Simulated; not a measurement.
# CmCl3: which magnetic order is lowest, part 2 of 2

Does CmCl3 prefer parallel or opposed moments?

Plane-wave spin-polarised DFT; first run at LDA with U = 3 eV on Cm f; each input names its own settings.

So far, largest site moment (μB): step 2 (order 1, typed as ferro ++) 6.76; step 3 (order 2, typed as antiferro q=(0,0,1/2) +−+−) 6.75; step 4 (order 3, typed as antiferro +−) 6.75.

In doubt: an open 5f shell, unless half filled, can sit in one of many states (steps 5, 6, 7), so energies may not be the lowest and differences between runs may mislead.

### Step 5. Run 4 (antiferro q=(0,1/2,0) +−+−)

Level of this step: LDA with U = 3 eV on Cm f; plane-wave spin-polarised DFT, collinear, default PAW files, self-consistent single point.

The shells start from the occupation matrices of the lowest run so far, in the hope that the orders share one orbital state.

The cell is doubled to 16 atoms to hold this order.

Input file input.yaml:

```yaml
crystal:
  lattice:
    - [7.3743, 0.0, 0.0]
    - [-7.3743, 12.7726622702, 0.0]
    - [0.0, 0.0, 4.185]
  atoms:
    - { symbol: Cm, position: [0.3333333333, 0.3333333334, 0.25], spin: 7.0 }
    - { symbol: Cm, position: [0.3333333333, 0.8333333333, 0.25], spin: -7.0 }
    - { symbol: Cm, position: [0.6666666667, 0.1666666666, 0.75], spin: 7.0 }
    - { symbol: Cm, position: [0.6666666667, 0.6666666666, 0.75], spin: -7.0 }
    - { symbol: Cl, position: [0.3882, 0.1509, 0.25] }
    - { symbol: Cl, position: [0.3882, 0.6509, 0.25] }
    - { symbol: Cl, position: [0.0864, 0.1941, 0.75] }
    - { symbol: Cl, position: [0.0864, 0.6941, 0.75] }
    - { symbol: Cl, position: [0.6982, 0.0432, 0.25] }
    - { symbol: Cl, position: [0.6982, 0.5432, 0.25] }
    - { symbol: Cl, position: [0.6118, 0.3491, 0.75] }
    - { symbol: Cl, position: [0.6118, 0.8491, 0.75] }
    - { symbol: Cl, position: [0.9136, 0.3059, 0.25] }
    - { symbol: Cl, position: [0.9136, 0.8059, 0.25] }
    - { symbol: Cl, position: [0.3018, 0.4568, 0.75] }
    - { symbol: Cl, position: [0.3018, 0.9568, 0.75] }
magnetization:
  spin_polarized: true
kpoints:
  mp_grid: { grid: [6, 3, 8] }
hamiltonian:
  xc: lda
  hubbard:
    occupation_matrices:
      a0_more:
        matrix:
          - [0.998, 0.0, 0.0, 0.0, 0.0, 0.0, 0.0]
          - [0.0, 0.998, 0.0, 0.0, 0.0, 0.0, 0.0]
          - [0.0, 0.0, 0.998, 0.0, 0.0, 0.0, 0.0]
          - [0.0, 0.0, 0.0, 0.998, 0.0, 0.0, 0.0]
          - [0.0, 0.0, 0.0, 0.0, 0.998, 0.0, 0.0]
          - [0.0, 0.0, 0.0, 0.0, 0.0, 0.998, 0.0]
          - [0.0, 0.0, 0.0, 0.0, 0.0, 0.0, 0.998]
      a0_less:
        matrix:
          - [0.0092, 0.0, 0.0, 0.0, 0.0, 0.0, 0.0]
          - [0.0, 0.0228, 0.0, 0.0, 0.0, 0.0, 0.0]
          - [0.0, 0.0, 0.0228, 0.0, 0.0, 0.0, 0.0]
          - [0.0, 0.0, 0.0, 0.0176, 0.0, 0.0, 0.0]
          - [0.0, 0.0, 0.0, 0.0, 0.0176, 0.0, 0.0]
          - [0.0, 0.0, 0.0, 0.0, 0.0, 0.0201, 0.0054]
          - [0.0, 0.0, 0.0, 0.0, 0.0, 0.0054, 0.0097]
      a1_more:
        matrix:
          - [0.998, 0.0, 0.0, 0.0, 0.0, 0.0, 0.0]
          - [0.0, 0.998, 0.0, 0.0, 0.0, 0.0, 0.0]
          - [0.0, 0.0, 0.998, 0.0, 0.0, 0.0, 0.0]
          - [0.0, 0.0, 0.0, 0.998, 0.0, 0.0, 0.0]
          - [0.0, 0.0, 0.0, 0.0, 0.998, 0.0, 0.0]
          - [0.0, 0.0, 0.0, 0.0, 0.0, 0.998, 0.0]
          - [0.0, 0.0, 0.0, 0.0, 0.0, 0.0, 0.998]
      a1_less:
        matrix:
          - [0.0092, 0.0, 0.0, 0.0, 0.0, 0.0, 0.0]
          - [0.0, 0.0228, 0.0, 0.0, 0.0, 0.0, 0.0]
          - [0.0, 0.0, 0.0228, 0.0, 0.0, 0.0, 0.0]
          - [0.0, 0.0, 0.0, 0.0176, 0.0, 0.0, 0.0]
          - [0.0, 0.0, 0.0, 0.0, 0.0176, 0.0, 0.0]
          - [0.0, 0.0, 0.0, 0.0, 0.0, 0.0201, 0.0054]
          - [0.0, 0.0, 0.0, 0.0, 0.0, 0.0054, 0.0097]
    sites:
      - { site: 0, l: f, u_eff: 3.0, starting_ns: [{ spin: up, occupation_matrix: a0_more }, { spin: down, occupation_matrix: a0_less }] }
      - { site: 1, l: f, u_eff: 3.0, starting_ns: [{ spin: up, occupation_matrix: a0_less }, { spin: down, occupation_matrix: a0_more }] }
      - { site: 2, l: f, u_eff: 3.0, starting_ns: [{ spin: up, occupation_matrix: a1_more }, { spin: down, occupation_matrix: a1_less }] }
      - { site: 3, l: f, u_eff: 3.0, starting_ns: [{ spin: up, occupation_matrix: a1_less }, { spin: down, occupation_matrix: a1_more }] }
    projectors: ortho-atomic
scf:
  occupations: { method: fermi_dirac, width: 0.05 }
  lower_state_search: "off"
checkpoint:
  write: ground.run
  compress: false
  write_wavefunctions: false
  write_every: 100000
```

The run is started by

```
> dft run input.yaml --threads 4 --pin off --max-ram 15360MiB --backend cpu --events-out ev --progress --plain --runs-dir out
```

Numbers of over 12 decimals in the logs are rounded to 6 here.

Log:

```text
[...]
Crystal: 16 atoms, lattice volume = 394.183 Å³
Basis set: ecut = 420 eV, 7679 PW (Γ)
Bands: 111, of which v1, the nominal top of the filled ones, is band 78 counted from 1 (77 counted from 0)
Symmetry: 4 space group operations
[...]
k-points: 50 of 144
[...]
Starting moments: Σ|m| = 28 μB on 4 of 16 sites
[...]
Free energy (F): -75689.196458 eV
[...]
Internal energy: -75689.196458 eV  (E = F + TS)
E sigma→0 (E₀):  -75689.196458 eV
Fermi energy:    7.175163 eV
[...]
--- Specified on-site occupations, and those of the state reported ---
  electrons in the specified blocks: 28.4232 specified, 28.4420 found
[...]
Occupation matrices written to <dir>
[key lines of the parts left out:]
SCF converged after 12 iterations
Magnetization: 0.0000 μB (78.0000 up, 78.0000 down)
```

Elapsed: 2.3 min, on 4 threads of Arm Neoverse V1, shared host; peak memory 3.8 GiB; 9.1 min of CPU time.

The run ends antiferromagnetic, with moments up to 6.75 μB, 0.211 meV an atom above the first run in free energy.

### Step 6. Order 5, typed as antiferro q=(0,1/2,0) +−−+

To compare like with like, the orbital state of the lowest run so far is carried over.

The cell is doubled to 16 atoms to hold this order.

Edit input.yaml of step 5 so:

```diff
@@ -8,4 +8,4 @@
     - { symbol: Cm, position: [0.3333333333, 0.8333333333, 0.25], spin: -7.0 }
-    - { symbol: Cm, position: [0.6666666667, 0.1666666666, 0.75], spin: 7.0 }
-    - { symbol: Cm, position: [0.6666666667, 0.6666666666, 0.75], spin: -7.0 }
+    - { symbol: Cm, position: [0.6666666667, 0.1666666666, 0.75], spin: -7.0 }
+    - { symbol: Cm, position: [0.6666666667, 0.6666666666, 0.75], spin: 7.0 }
     - { symbol: Cl, position: [0.3882, 0.1509, 0.25] }
@@ -69,4 +69,4 @@
       - { site: 1, l: f, u_eff: 3.0, starting_ns: [{ spin: up, occupation_matrix: a0_less }, { spin: down, occupation_matrix: a0_more }] }
-      - { site: 2, l: f, u_eff: 3.0, starting_ns: [{ spin: up, occupation_matrix: a1_more }, { spin: down, occupation_matrix: a1_less }] }
-      - { site: 3, l: f, u_eff: 3.0, starting_ns: [{ spin: up, occupation_matrix: a1_less }, { spin: down, occupation_matrix: a1_more }] }
+      - { site: 2, l: f, u_eff: 3.0, starting_ns: [{ spin: up, occupation_matrix: a1_less }, { spin: down, occupation_matrix: a1_more }] }
+      - { site: 3, l: f, u_eff: 3.0, starting_ns: [{ spin: up, occupation_matrix: a1_more }, { spin: down, occupation_matrix: a1_less }] }
     projectors: ortho-atomic
```

Log:

```text
[...]
Crystal: 16 atoms, lattice volume = 394.183 Å³
Basis set: ecut = 420 eV, 7679 PW (Γ)
Bands: 111, of which v1, the nominal top of the filled ones, is band 78 counted from 1 (77 counted from 0)
Symmetry: 4 space group operations
[...]
k-points: 50 of 144
[...]
Starting moments: Σ|m| = 28 μB on 4 of 16 sites
[...]
Free energy (F): -75689.192922 eV
[...]
Internal energy: -75689.192922 eV  (E = F + TS)
E sigma→0 (E₀):  -75689.192922 eV
Fermi energy:    7.178999 eV
[...]
--- Specified on-site occupations, and those of the state reported ---
  electrons in the specified blocks: 28.4232 specified, 28.4423 found
[...]
Occupation matrices written to <dir>
[key lines of the parts left out:]
SCF converged after 13 iterations
Magnetization: 0.0000 μB (78.0000 up, 78.0000 down)
```

The job ended after 2.7 min (4 threads; peak memory 4 GiB).

The run ends antiferromagnetic, with moments up to 6.75 μB, 0.432 meV an atom above the first run in free energy.

### Step 7. Run 6 (ferro ++)

An open shell under U can end in several orbital states, so this order is run again from the occupation matrices of the lowest run so far.

Input file input.yaml:

```yaml
crystal:
  lattice:
    - [7.3743, 0.0, 0.0]
    - [-3.68715, 6.3863311351, 0.0]
    - [0.0, 0.0, 4.185]
  atoms:
    - { symbol: Cm, position: [0.3333333333, 0.6666666667, 0.25], spin: 7.0 }
    - { symbol: Cm, position: [0.6666666667, 0.3333333333, 0.75], spin: 7.0 }
    - { symbol: Cl, position: [0.3882, 0.3018, 0.25] }
    - { symbol: Cl, position: [0.0864, 0.3882, 0.75] }
    - { symbol: Cl, position: [0.6982, 0.0864, 0.25] }
    - { symbol: Cl, position: [0.6118, 0.6982, 0.75] }
    - { symbol: Cl, position: [0.9136, 0.6118, 0.25] }
    - { symbol: Cl, position: [0.3018, 0.9136, 0.75] }
magnetization:
  spin_polarized: true
kpoints:
  mp_grid: { grid: [6, 6, 8] }
hamiltonian:
  xc: lda
  hubbard:
    occupation_matrices:
      a0_more:
        matrix:
          - [0.998, 0.0, 0.0, 0.0, 0.0, 0.0, 0.0]
          - [0.0, 0.998, 0.0, 0.0, 0.0, 0.0, 0.0]
          - [0.0, 0.0, 0.998, 0.0, 0.0, 0.0, 0.0]
          - [0.0, 0.0, 0.0, 0.998, 0.0, 0.0, 0.0]
          - [0.0, 0.0, 0.0, 0.0, 0.998, 0.0, 0.0]
          - [0.0, 0.0, 0.0, 0.0, 0.0, 0.998, 0.0]
          - [0.0, 0.0, 0.0, 0.0, 0.0, 0.0, 0.998]
      a0_less:
        matrix:
          - [0.0092, 0.0, 0.0, 0.0, 0.0, 0.0, 0.0]
          - [0.0, 0.0228, 0.0, 0.0, 0.0, 0.0, 0.0]
          - [0.0, 0.0, 0.0228, 0.0, 0.0, 0.0, 0.0]
          - [0.0, 0.0, 0.0, 0.0176, 0.0, 0.0, 0.0]
          - [0.0, 0.0, 0.0, 0.0, 0.0176, 0.0, 0.0]
          - [0.0, 0.0, 0.0, 0.0, 0.0, 0.0201, 0.0054]
          - [0.0, 0.0, 0.0, 0.0, 0.0, 0.0054, 0.0097]
      a1_more:
        matrix:
          - [0.998, 0.0, 0.0, 0.0, 0.0, 0.0, 0.0]
          - [0.0, 0.998, 0.0, 0.0, 0.0, 0.0, 0.0]
          - [0.0, 0.0, 0.998, 0.0, 0.0, 0.0, 0.0]
          - [0.0, 0.0, 0.0, 0.998, 0.0, 0.0, 0.0]
          - [0.0, 0.0, 0.0, 0.0, 0.998, 0.0, 0.0]
          - [0.0, 0.0, 0.0, 0.0, 0.0, 0.998, 0.0]
          - [0.0, 0.0, 0.0, 0.0, 0.0, 0.0, 0.998]
      a1_less:
        matrix:
          - [0.0092, 0.0, 0.0, 0.0, 0.0, 0.0, 0.0]
          - [0.0, 0.0228, 0.0, 0.0, 0.0, 0.0, 0.0]
          - [0.0, 0.0, 0.0228, 0.0, 0.0, 0.0, 0.0]
          - [0.0, 0.0, 0.0, 0.0176, 0.0, 0.0, 0.0]
          - [0.0, 0.0, 0.0, 0.0, 0.0176, 0.0, 0.0]
          - [0.0, 0.0, 0.0, 0.0, 0.0, 0.0201, 0.0054]
          - [0.0, 0.0, 0.0, 0.0, 0.0, 0.0054, 0.0097]
    sites:
      - { site: 0, l: f, u_eff: 3.0, starting_ns: [{ spin: up, occupation_matrix: a0_more }, { spin: down, occupation_matrix: a0_less }] }
      - { site: 1, l: f, u_eff: 3.0, starting_ns: [{ spin: up, occupation_matrix: a1_more }, { spin: down, occupation_matrix: a1_less }] }
    projectors: ortho-atomic
scf:
  occupations: { method: fermi_dirac, width: 0.05 }
  lower_state_search: "off"
checkpoint:
  write: ground.run
  compress: false
  write_wavefunctions: false
  write_every: 100000
```

Log:

```text
[...]
Crystal: 8 atoms, lattice volume = 197.091 Å³
Basis set: ecut = 420 eV, 3853 PW (Γ)
Bands: 56, of which v1, the nominal top of the filled ones, is band 39 counted from 1 (38 counted from 0)
Symmetry: 12 space group operations
[...]
k-points: 40 of 288
[...]
Starting moments: Σ|m| = 14 μB on 2 of 8 sites
[...]
Free energy (F): -37844.599914 eV
[...]
Internal energy: -37844.599914 eV  (E = F + TS)
E sigma→0 (E₀):  -37844.599914 eV
Fermi energy:    7.175369 eV
[...]
--- Specified on-site occupations, and those of the state reported ---
  electrons in the specified blocks: 14.2116 specified, 14.2209 found
[...]
Occupation matrices written to <dir>
[key lines of the parts left out:]
SCF converged after 12 iterations
Magnetization: 14.0000 μB (46.0000 up, 32.0000 down)
```

It took 20 s on 4 threads; peak memory 1.1 GiB.

The run ends ferromagnetic, with moments up to 6.76 μB.

It ends on the same state as the earlier run of this order.

### Step 8. The states side by side

Lowest of the starts tried; no proof of the ground state. Ranking, by row:

| typed order | final state | order kept | energy over the lowest (meV an atom) | energy (meV a magnetic atom) | largest moment (μB) | net moment (μB a cell) | atoms |
| --- | --- | --- | --- | --- | --- | --- | --- |
| antiferro q=(0,0,1/2) +-+- | antiferromagnetic | yes | 0 | 0 | 6.753 | 0 | 16 |
| ferro ++ | ferromagnetic | yes | 0.114 | 0.455 | 6.756 | 14 | 8 |
| antiferro q=(0,1/2,0) +-+- | antiferromagnetic | yes | 0.325 | 1.298 | 6.755 | 0 | 16 |
| antiferro q=(0,1/2,0) +--+ | antiferromagnetic | yes | 0.545 | 2.182 | 6.753 | 0 | 16 |
| antiferro +- | antiferromagnetic | yes | 0.777 | 3.108 | 6.752 | 0 | 8 |

### Step 9. Do the couplings give these energies?

Couplings from a run on the lowest state (constrained moments), the nearest shells, then any above a tenth of the largest J:

| pair | distance (Å) | mean J (meV) | range within the shell (meV) |
| --- | --- | --- | --- |
| Cm–Cm | 4.18 | -0.449 | 0 |
| Cm–Cm | 4.74 | 0.228 | 0.022 |
| Cm–Cm | 7.37 | -0.00385 | 0 |
| Cm–Cm | 7.59 | 0.00334 | 0 |
| Cm–Cm | 8.37 | -0.00391 | 0 |
| Cm–Cm | 8.48 | -0.00139 | 0 |
| Cm–Cm | 8.77 | 3.0e-5 | 0 |
| Cm–Cm | 10.58 | -1.5e-5 | 0 |

With E = −Σ J e·e over ordered pairs, summed pair by pair out to 11.30 Å, the orders cost (meV a magnetic atom):

| typed order | self-consistent | from the couplings |
| --- | --- | --- |
| antiferro q=(0,0,1/2) +-+- | 0.0 | 0.0 |
| ferro ++ | 0.5 | 0.5 |
| antiferro q=(0,1/2,0) +-+- | 1.3 | 1.4 |
| antiferro q=(0,1/2,0) +--+ | 2.2 | 2.3 |
| antiferro +- | 3.1 | 3.3 |

### Step 10. Summary of results

| Property | Result |
| --- | --- |
| lowest state found | antiferromagnetic (typed antiferro q=(0,0,1/2) +−+−) |
| largest site moment in that state | 6.75 μB |
| net moment a cell in that state | 0 μB |
| next state | ferromagnetic, 0.455 meV a magnetic atom higher |

In words: Of the runs that finished, the antiferromagnetic state from the start «antiferro q=(0,0,1/2) +−+−» lies lowest, with moments up to 6.75 μB, 0.46 meV a magnetic atom below the next, a ferromagnetic state. The two lowest states lie so close that the mesh, the functional or spin–orbit coupling could swap them. The moments on Cm change by no more than 1 % between the orders, so they keep their size. A coupling run on the lowest state with moments reads a negative rotation (-0.71 meV a cell at q = (0.00, 0.00, 0.25) of its cell, a point of a coarse mesh), so another order, collinear or not, may lie lower; for orders in the ranking the self-consistent energies outweigh this reading. The couplings rank the orders as the self-consistent runs do; the largest miss is 0.175 meV, on an order at 3.11 meV.

**Limits.** Only 5 distinct collinear end states were compared; further patterns, canted and longer-period orders are not in the ranking. The cell is a database entry; whether it is the phase that this substance takes at low temperature was not checked, so the results belong to this structure alone. The program's own search for lower states was off in the run that this rests on. Open f shells have many stationary orbital fillings and no spin–orbit coupling acts here, so the state need not be the lowest and spin-only moments miss the orbital part.

[Logs and program files are shortened in this print: banners, set-up blocks, solver, clock and traceback lines can be left out without a mark of their own.]

[Logs are printed without paths, hosts, clocks, repeated set-up lines and the standing remarks that a program may print on its own settings, such as how far it seeks lower states.]

[Hosts, paths, dates, database ids (printed as entryN), source tags and the programs' standing remarks are cut or masked in the printed files.]

[Where a cell is said to come from a database of computed structures, the database is the Materials Project.]
